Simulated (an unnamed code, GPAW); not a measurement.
**MgHg2As2 (model structure): convergence and level of theory in optics**

How far do the settings move the optical read-outs of MgHg2As2 (model structure)? The cell was made here by substitution or stacking, whether or not such a phase is known. It was built so: All Ca replaced by Mg and Zn replaced by Hg in the P-3m1 structure of CaZn2As2. The cell is first relaxed with the unnamed code.

Calculated with GPAW 26.7.0; DFT, revPBE, plane-wave PAW (GPAW data sets), scalar-relativistic, RPA, optical limit.

### Step 1. The starting structure

Symmetry: P-3m1, No. 164, trigonal system. The conventional cell has a = 4.077 Å, b = 4.077 Å, c = 6.866 Å, α = 90.00°, β = 90.00°, γ = 120.00°. Nearest to Hg lie 4 As at 2.47 to 2.55 Å. As has 4 Hg at 2.47 to 2.55 Å and 3 Mg at 2.95 Å nearest. Nearest to Mg lie 6 As at 2.95 Å. All Ca replaced by Mg and Zn replaced by Hg in the P-3m1 structure of CaZn2As2. Farther neighbours are not listed.

### Step 2. Relaxation

The structure was built or cut out here, so it is relaxed before any spectrum is computed.

This step: DFT, revPBE, plane-wave PAW, default files, scalar-relativistic, relaxation (unnamed code).

input.yaml

```yaml
crystal:
  lattice:
    - [4.0766094206, 0.0, 0.0]
    - [-2.0383047103, 3.5304473195, 0.0]
    - [0.0, 0.0, 6.86617781]
  atoms:
    - { symbol: Hg, position: [0.6666666667, 0.3333333333, 0.3697] }
    - { symbol: Hg, position: [0.3333333333, 0.6666666667, 0.6303] }
    - { symbol: As, position: [0.6666666667, 0.3333333333, 0.7417] }
    - { symbol: As, position: [0.3333333333, 0.6666666667, 0.2583] }
    - { symbol: Mg, position: [0.0, 0.0, 0.0] }
kpoints:
  mp_grid: { grid: [6, 6, 4] }
scf:
  occupations: { method: fermi_dirac, width: 0.05 }
hamiltonian:
  xc: revpbe
output:
  forces: true
  stress: true
relax:
  f_tol: 0.02
  max_steps: 50
  cell: {}
```

Started as:

```console
$ dft run input.yaml --threads 1 --pin off --max-ram 4096MiB --backend cpu --events-out ev --progress --plain --runs-dir out
```

Numbers of over 12 decimals in the logs are rounded to 6 here.

Log:

```text
Engine: dft, x86_64-unknown-linux-gnu
Pseudopotentials: kind: paw
Pseudopotential: Hg, paw, valence charge 20, recommended cutoff 420 eV (normal), Hg.paw
Pseudopotential: As, paw, valence charge 15, recommended cutoff 420 eV (normal), As.paw
Pseudopotential: Mg, paw, valence charge 10, recommended cutoff 420 eV (normal), Mg.paw
Functional definition: revPBE
  parameter kappa = 1.245
[...]
cell:  # Å, volume = 120.7583 Å³
    - [4.412577, 0, 6.554541662466469e-17]
    - [-2.206288, 3.821404, -1.638635415616618e-17]
    - [1.103972538807035e-16, 3.186894212290979e-17, 7.161462]
  atoms:
    - { symbol: Hg, position: [0.666667, 0.333333, 0.365498] }
    - { symbol: Hg, position: [0.333333, 0.666667, 0.634502] }
    - { symbol: As, position: [0.666667, 0.333333, 0.796293] }
    - { symbol: As, position: [0.333333, 0.666667, 0.203707] }
    - { symbol: Mg, position: [0, 0, 6.568838096460102e-19] }
[key lines of the parts left out:]
SCF converged after 5 iterations
Free energy (F): -39294.169086 eV
Fermi energy:    10.168728 eV
P = ⅓ Tr σ = 0.0184 GPa (0.184 kbar)
```

Elapsed: 31 s, on 1 thread of Intel Xeon 6975P-C (Granite Rapids), shared host; peak memory 0.51 GiB.

Relaxation path:

| step | energy less that of the first step (eV) | largest force component (eV/Å) | pressure (GPa) | volume (Å³) |
| --- | --- | --- | --- | --- |
| 1 | 0.0000 | 4.2898 | 27.62 | 98.82 |
| 2 | -2.3092 | 1.1514 | 7.04 | 112.21 |
| 3 | -2.6106 | 0.4748 | 2.41 | 117.51 |
| 4 | -2.6720 | 0.1636 | -0.29 | 122.70 |
| 5 | -2.6851 | 0.0937 | 0.29 | 120.30 |
| 6 | -2.6871 | 0.0609 | 0.08 | 120.70 |
| 7 | -2.6889 | 0.0069 | -0.06 | 120.79 |
| 8 | -2.6890 | 0.0011 | 0.00 | 120.60 |
| 9* | -2.6959 | 0.0017 | 0.08 | 120.60 |
| 10 | -2.6959 | 0.0006 | 0.02 | 120.76 |
| 11* | -2.6959 | 0.0006 | 0.02 | 120.76 |

Relaxation steps marked * repeat the geometry before them on a plane-wave basis chosen anew for their cell, so energy and pressure can jump there.

The run keeps the 12 symmetry operations that it works with, so distortions that break them were not tested.

| conventional cell, symmetrised | before | after | change |
| --- | --- | --- | --- |
| a (Å) | 4.077 | 4.413 | +8.2 % |
| b (Å) | 4.077 | 4.413 | +8.2 % |
| c (Å) | 6.866 | 7.161 | +4.3 % |
| volume (Å³/atom) | 19.76 | 24.15 | +22.2 % |

The atoms that moved most (Å, as changes of fractional coordinates times the final cell):

| atom | dx | dy | dz | length |
| --- | --- | --- | --- | --- |
| As4 | 0.000 | 0.000 | -0.391 | 0.391 |
| As3 | 0.000 | 0.000 | 0.391 | 0.391 |
| Hg2 | 0.000 | 0.000 | 0.030 | 0.030 |
| Hg1 | 0.000 | 0.000 | -0.030 | 0.030 |

The relaxed structure:

```
Hg As Mg
1.0
     4.41258    0.00000    0.00000
    -2.20629    3.82140    0.00000
     0.00000    0.00000    7.16146
Hg As Mg
2 2 1
Direct
  0.66667 0.33333 0.36550
  0.33333 0.66667 0.63450
  0.66667 0.33333 0.79629
  0.33333 0.66667 0.20371
  0.00000 0.00000 0.00000
```

The relaxation ends with a largest force component of 6.1e-4 eV/Å and a pressure of 0.02 GPa.

### Step 3. Ground state

The self-consistent density comes first; it also tells whether there is a gap, which decides the occupations and the need for a Drude term.

This step: DFT, revPBE, plane-wave PAW (GPAW data sets), scalar-relativistic, ground state (GPAW 26.7.0).

gs.py

```python
from ase import Atoms
from ase.dft.bandgap import bandgap
from gpaw import GPAW, PW, FermiDirac

atoms = Atoms(['Hg', 'Hg', 'As', 'As', 'Mg'],
              cell=[[4.412576832345, 0.000000000029, 0.000000000000],
                    [-2.206288416197, 3.821403632947, 0.000000000000],
                    [0.000000000000, 0.000000000000, 7.161462202300]],
              scaled_positions=[[0.666666666667, 0.333333333333, 0.365497758900],
                                [0.333333333333, 0.666666666667, 0.634502241100],
                                [0.666666666667, 0.333333333333, 0.796293459300],
                                [0.333333333333, 0.666666666667, 0.203706540700],
                                [0.000000000000, 1.000000000000, 0.000000000000]],
              pbc=[True, True, True])
atoms.calc = GPAW(mode=PW(500), xc='revPBE', kpts={'size': (6, 6, 3), 'gamma': True},
                  occupations=FermiDirac(0.05), maxiter=150, txt='gs.txt')
print('energy (eV)', atoms.get_potential_energy())
print('Fermi level (eV)', atoms.calc.get_fermi_level())
print('valence electrons', atoms.calc.get_number_of_electrons())
print('gap (eV)', bandgap(atoms.calc, output=None)[0])
print('direct gap (eV)', bandgap(atoms.calc, direct=True, output=None)[0])
atoms.calc.write('gs.gpw')
```

Started as:

```console
$ OMP_NUM_THREADS=1 python gs.py
```

Log:

```text
__  _  _
 | _ |_)|_||  |
 |__||  | ||/\| - 26.7.0

Versions:
  Python: 3.12.14
  ASE:    3.29.0
  Numpy:  2.5.5
  Scipy:  1.18.1
  Libxc:  7.0.0

Input parameters:
  mode=PW(ecut=500.0),
  kpts=MonkhorstPack(size=(6, 6, 3), gamma=True),
  maxiter=150,
  occupations=Occupations(name='fermi-dirac', width=0.05, fixmagmom=False),
  xc=XC(name='revPBE')

Diagonalizing LCAO Hamiltonian
Converting LCAO to pw mode

[...]
|          0 |       -71.275 |     2.000 |
|        ... |               |           |
|         19 |        -1.300 |     2.000 |
|         20 |        -0.977 |     2.000 |
[...]
|         34 |        10.112 |     0.000 |
|        ... |               |           |
|         37 |        13.615 |     0.000 |

No gap
No difference between direct/indirect transitions

--- standard output ---
energy (eV) -11.334595
Fermi level (eV) 5.410029
valence electrons 56.0
gap (eV) 0.0
direct gap (eV) 0.0
[key lines of the parts left out:]
Converged in 11 steps
Free energy:     -11.342224
dipole moment: (-3.161792, -5.476384, -10.262961)  # |e|*Ang
```

Read-outs, printed or worked out from the files:

```
energy       : -11.33 eV
Fermi energy : 5.410 eV
electrons    : 56
```

There are states at the Fermi level within the smearing, so the occupations stay smeared and the carriers get a Drude term.

### Step 4. Bands for the response

At the fixed density, many empty bands are solved on the mesh of the response, since the spectrum sums over them.

This step: DFT, revPBE, plane-wave PAW (GPAW data sets), scalar-relativistic, bands at fixed density (GPAW 26.7.0).

nscf.py

```python
from ase.dft.bandgap import bandgap
from gpaw import GPAW, FermiDirac

calc = GPAW('gs.gpw').fixed_density(kpts={'size': (12, 12, 6), 'gamma': True}, nbands=74, convergence={'bands': 68},
                                    occupations=FermiDirac(0.05), txt='nscf.txt')
print('gap (eV)', bandgap(calc, output=None)[0])
print('direct gap (eV)', bandgap(calc, direct=True, output=None)[0])
print('top band over the Fermi level (eV)', min(calc.get_eigenvalues(kpt=k)[67] for k in range(len(calc.get_ibz_k_points()))) - calc.get_fermi_level())
calc.write('full.gpw', mode='all')
```

Started as:

```console
$ OMP_NUM_THREADS=1 python nscf.py
```

Log:

```text
Diagonalizing LCAO Hamiltonian
Converting LCAO to pw mode
convergence criteria:
- Maximum integral of absolute [eigenst]ate change: 4e-08 eV^2 / valence electron
maximum number of iterations: 150

SCF iterations
|iter     |      energy | eigst |  dens |
|iter:   1||             | +3.16 |       |
|iter:   2||             | +2.10 |       |
|iter:   3||             | +1.35 |       |
[...]
|iter:  25||             | -6.92 |       |
|iter:  26||             | -7.20 |       |
|iter:  27||             | -7.46c|       |
SCF steps: 27
  __  _  _
 | _ |_)|_||  |
 |__||  | ||/\| - 26.7.0

Versions:
  Python: 3.12.14
  ASE:    3.29.0
  Numpy:  2.5.5
  Scipy:  1.18.1
  Libxc:  7.0.0

Input parameters:
  mode=PW(ecut=500.0),
  convergence={'bands': 68},
  gpts=array([24, 24, 40]),
  kpts=MonkhorstPack(size=(12, 12, 6), gamma=True),
  maxiter=150,
  nbands=74,
  occupations=Occupations(name='fermi-dirac', width=0.05, fixmagmom=False),
  parallel={},
  xc=XC(name='revPBE')

--- standard output ---
gap (eV) 0.0
direct gap (eV) 0.0
top band over the Fermi level (eV) 21.919982
```

### Step 5. Dielectric function, RPA

Transitions between filled and empty bands, summed over the zone, give the optical response, so mesh, band count and broadening shape it.

The induced potential is part of this response.

This step: DFT, revPBE, plane-wave PAW (GPAW data sets), scalar-relativistic, RPA, optical limit (GPAW 26.7.0).

df.py

```python
from gpaw.response.df import DielectricFunction

df = DielectricFunction('full.gpw', frequencies={'type': 'nonlinear', 'domega0': 0.03, 'omega2': 8},
                        ecut=80,
                        eta=0.1,
                        nbands=68,
                        rate=0.2,
                        txt='df.txt')
for direction in ['x', 'z']:
    df.get_dielectric_function(xc='RPA', direction=direction, filename=f'df_{direction}.csv')
```

Started as:

```console
$ OMP_NUM_THREADS=1 python df.py
```

Log:

```text
Using integrator: PointIntegrator
NonLinearFrequencyDescriptor(from 0.000 to 101.651 eV, 542 points)
Nonperiodic BCs:  [False False False]
Using integrator: PointIntegrator
NonLinearFrequencyDescriptor(from 0.000 to 101.651 eV, 542 points)
Nonperiodic BCs:  [False False False]
Using integrator: PointIntegrator

Calculating chi0 body with:
    Ground state adapter containing:
    Number of spins: 1
    Number of kpoints: 864
    Number of irreducible kpoints: 100
    Number of completely occupied states: 24
    Number of partially occupied states: 29

[...]
Integral kind: spectral function wings

Calculating drude chi0 with:
    Number of frequency points:542
    Plasma frequency decay rate: 0.2 eV

    Ground state adapter containing:
    Number of spins: 1
    Number of kpoints: 864
    Number of irreducible kpoints: 100
    Number of completely occupied states: 24
    Number of partially occupied states: 29

Symmetries of q_c:
    Direct symmetries (Uq -> q): 12
    Indirect symmetries (TUq -> q): 0
In total 12 allowed symmetries.

100 groups of equivalent kpoints. 88.425926% reduction.

Integral kind: intraband
Plasma frequency:
[[2.67+0.j 0.  -0.j 0.  -0.j]
 [0.  -0.j 2.67+0.j 0.  -0.j]
 [0.  -0.j 0.  -0.j 2.86+0.j]]
```

The Im ε has structure finer than the step of the table below, so its rows give means over 1 eV, whole bins alone (the curve runs from 0.619 to 19.9 eV). Peaks (eV: height): E ∥ x 1.3: 20.8, 1.7: 25.4; E ∥ z 1.7: 43.1.

Sum at mesh points, not converged in k. Table of Im ε by photon energy; means over each step:

| photon energy (eV) | E ∥ x | E ∥ z |
| --- | --- | --- |
| 2 | 21.2 | 24.1 |
| 3 | 12.9 | 10.00 |
| 4 | 9.87 | 9.02 |
| 5 | 6.17 | 6.90 |
| 6 | 4.07 | 3.93 |
| 7 | 2.62 | 2.50 |
| 8 | 2.01 | 1.93 |
| 9 | 1.65 | 1.44 |
| 10 | 0.992 | 0.858 |
| 11 | 0.783 | 0.693 |
| 12 | 0.636 | 0.663 |
| 13 | 0.579 | 0.701 |
| 14 | 0.560 | 0.636 |
| 15 | 0.496 | 0.557 |
| 16 | 0.443 | 0.449 |
| 17 | 0.387 | 0.393 |
| 18 | 0.360 | 0.376 |
| 19 | 0.407 | 0.385 |

### Step 6. ALDA kernel

The adiabatic LDA kernel adds short-range exchange and correlation to the response; in crystals it binds no excitons.

This step: DFT, revPBE, plane-wave PAW (GPAW data sets), scalar-relativistic, linear-response TDDFT with the ALDA kernel, optical limit (GPAW 26.7.0).

df.py: that of step 5 with these lines changed.

```diff
@@ -8,3 +8,3 @@
                         txt='df.txt')
-for direction in ['x', 'z']:
-    df.get_dielectric_function(xc='RPA', direction=direction, filename=f'df_{direction}.csv')
+for direction in ['x']:
+    df.get_dielectric_function(xc='ALDA', direction=direction, filename=f'df_{direction}.csv')
```

Started as:

```console
$ OMP_NUM_THREADS=1 python df.py
```

Log:

```text
Using integrator: PointIntegrator
NonLinearFrequencyDescriptor(from 0.000 to 101.651 eV, 542 points)
Nonperiodic BCs:  [False False False]
Using integrator: PointIntegrator
NonLinearFrequencyDescriptor(from 0.000 to 101.651 eV, 542 points)
Nonperiodic BCs:  [False False False]
Using integrator: PointIntegrator

Calculating chi0 body with:
    Ground state adapter containing:
    Number of spins: 1
    Number of kpoints: 864
    Number of irreducible kpoints: 100
    Number of completely occupied states: 24
    Number of partially occupied states: 29

[...]
Integral kind: spectral function wings

Calculating drude chi0 with:
    Number of frequency points:542
    Plasma frequency decay rate: 0.2 eV

    Ground state adapter containing:
    Number of spins: 1
    Number of kpoints: 864
    Number of irreducible kpoints: 100
    Number of completely occupied states: 24
    Number of partially occupied states: 29

Symmetries of q_c:
    Direct symmetries (Uq -> q): 12
    Indirect symmetries (TUq -> q): 0
In total 12 allowed symmetries.

100 groups of equivalent kpoints. 88.425926% reduction.

Integral kind: intraband
Plasma frequency:
[[2.67+0.j 0.  -0.j 0.  +0.j]
 [0.  -0.j 2.67+0.j 0.  +0.j]
 [0.  +0.j 0.  +0.j 2.86+0.j]]
```

The Im ε has structure finer than the step of the table below, so its rows give means over 1 eV, whole bins alone (the curve runs from 0.619 to 19.9 eV). Peaks (eV: height): base run 1.3: 20.8, 1.7: 25.4; ALDA kernel 1.7: 26.9.

The runs together. Table of Im ε by photon energy; means over each step:

| photon energy (eV) | base run | ALDA kernel |
| --- | --- | --- |
| 2 | 21.2 | 22.3 |
| 3 | 12.9 | 13.1 |
| 4 | 9.87 | 10.1 |
| 5 | 6.17 | 6.29 |
| 6 | 4.07 | 4.08 |
| 7 | 2.62 | 2.63 |
| 8 | 2.01 | 2.06 |
| 9 | 1.65 | 1.64 |
| 10 | 0.992 | 0.972 |
| 11 | 0.783 | 0.795 |
| 12 | 0.636 | 0.654 |
| 13 | 0.579 | 0.602 |
| 14 | 0.560 | 0.583 |
| 15 | 0.496 | 0.518 |
| 16 | 0.443 | 0.457 |
| 17 | 0.387 | 0.384 |
| 18 | 0.360 | 0.370 |
| 19 | 0.407 | 0.419 |

### Step 7. Carrier damping, 0.01 eV

The Drude term's damping is changed.

This step: DFT, revPBE, plane-wave PAW (GPAW data sets), scalar-relativistic, RPA, optical limit (GPAW 26.7.0).

df.py

```python
from gpaw.response.df import DielectricFunction

df = DielectricFunction('full.gpw', frequencies={'type': 'nonlinear', 'domega0': 0.03, 'omega2': 8},
                        ecut=80,
                        eta=0.1,
                        nbands=68,
                        rate=0.01,
                        txt='df.txt')
for direction in ['x']:
    df.get_dielectric_function(xc='RPA', direction=direction, filename=f'df_{direction}.csv')
```

Started as:

```console
$ OMP_NUM_THREADS=1 python df.py
```

Log:

```text
Using integrator: PointIntegrator
NonLinearFrequencyDescriptor(from 0.000 to 101.651 eV, 542 points)
Nonperiodic BCs:  [False False False]
Using integrator: PointIntegrator
NonLinearFrequencyDescriptor(from 0.000 to 101.651 eV, 542 points)
Nonperiodic BCs:  [False False False]
Using integrator: PointIntegrator

Calculating chi0 body with:
    Ground state adapter containing:
    Number of spins: 1
    Number of kpoints: 864
    Number of irreducible kpoints: 100
    Number of completely occupied states: 24
    Number of partially occupied states: 29

[...]
Integral kind: spectral function wings

Calculating drude chi0 with:
    Number of frequency points:542
    Plasma frequency decay rate: 0.01 eV

    Ground state adapter containing:
    Number of spins: 1
    Number of kpoints: 864
    Number of irreducible kpoints: 100
    Number of completely occupied states: 24
    Number of partially occupied states: 29

Symmetries of q_c:
    Direct symmetries (Uq -> q): 12
    Indirect symmetries (TUq -> q): 0
In total 12 allowed symmetries.

100 groups of equivalent kpoints. 88.425926% reduction.

Integral kind: intraband
Plasma frequency:
[[2.67+0.j 0.  -0.j 0.  +0.j]
 [0.  -0.j 2.67+0.j 0.  -0.j]
 [0.  +0.j 0.  +0.j 2.86+0.j]]
```

The Im ε has structure finer than the step of the table below, so its rows give means over 1 eV, whole bins alone (the curve runs from 0.619 to 19.9 eV). Peaks (eV: height): base run 1.3: 20.8, 1.7: 25.4; carrier damping, 0.01 eV 1.7: 24.9.

The runs together. The Im ε by photon energy; means over each step:

| photon energy (eV) | base run | carrier damping, 0.01 eV |
| --- | --- | --- |
| 2 | 21.2 | 20.9 |
| 3 | 12.9 | 12.8 |
| 4 | 9.87 | 9.83 |
| 5 | 6.17 | 6.14 |
| 6 | 4.07 | 4.06 |
| 7 | 2.62 | 2.61 |
| 8 | 2.01 | 2.00 |
| 9 | 1.65 | 1.65 |
| 10 | 0.992 | 0.990 |
| 11 | 0.783 | 0.781 |
| 12 | 0.636 | 0.634 |
| 13 | 0.579 | 0.578 |
| 14 | 0.560 | 0.559 |
| 15 | 0.496 | 0.496 |
| 16 | 0.443 | 0.442 |
| 17 | 0.387 | 0.387 |
| 18 | 0.360 | 0.360 |
| 19 | 0.407 | 0.407 |

### Step 8. Summary of results

The carriers' damping of 0.2 eV is typed, not computed; it shapes the response at the lowest energies. Spin-orbit coupling is left out although heavy atoms are present. The cell grew by 22 % in the relaxation, which can come from the guessed start or, where layers or molecules are weakly bound, from the missing dispersion term; a larger cell lowers ε. In this version of GPAW the matrix elements of the optical limit are incomplete, which can lower ε − 1 by up to a tenth where first-row anions or d states rule, and shift it by more in d metals. GPAW's carrier term has the form −ωp²/(ω + i·rate)², which damps like twice the rate and fails at low energy, so the curves leave the lowest energies out. In the base run the sum runs over mesh points 0.15 Å⁻¹ apart with no interpolation, so peaks are partly noise of the mesh, and the Drude plasma energy, a sum over the Fermi surface, isn't converged.

[Machine, clock and banner lines and Python warnings are left out of the logs.]

[Logs are printed without paths, hosts, clocks, repeated set-up lines and the standing remarks that a program may print on its own settings, such as how far it seeks lower states.]

[Hosts, paths, dates, database ids (printed as entryN), source tags and the programs' standing remarks are cut or masked in the printed files.]
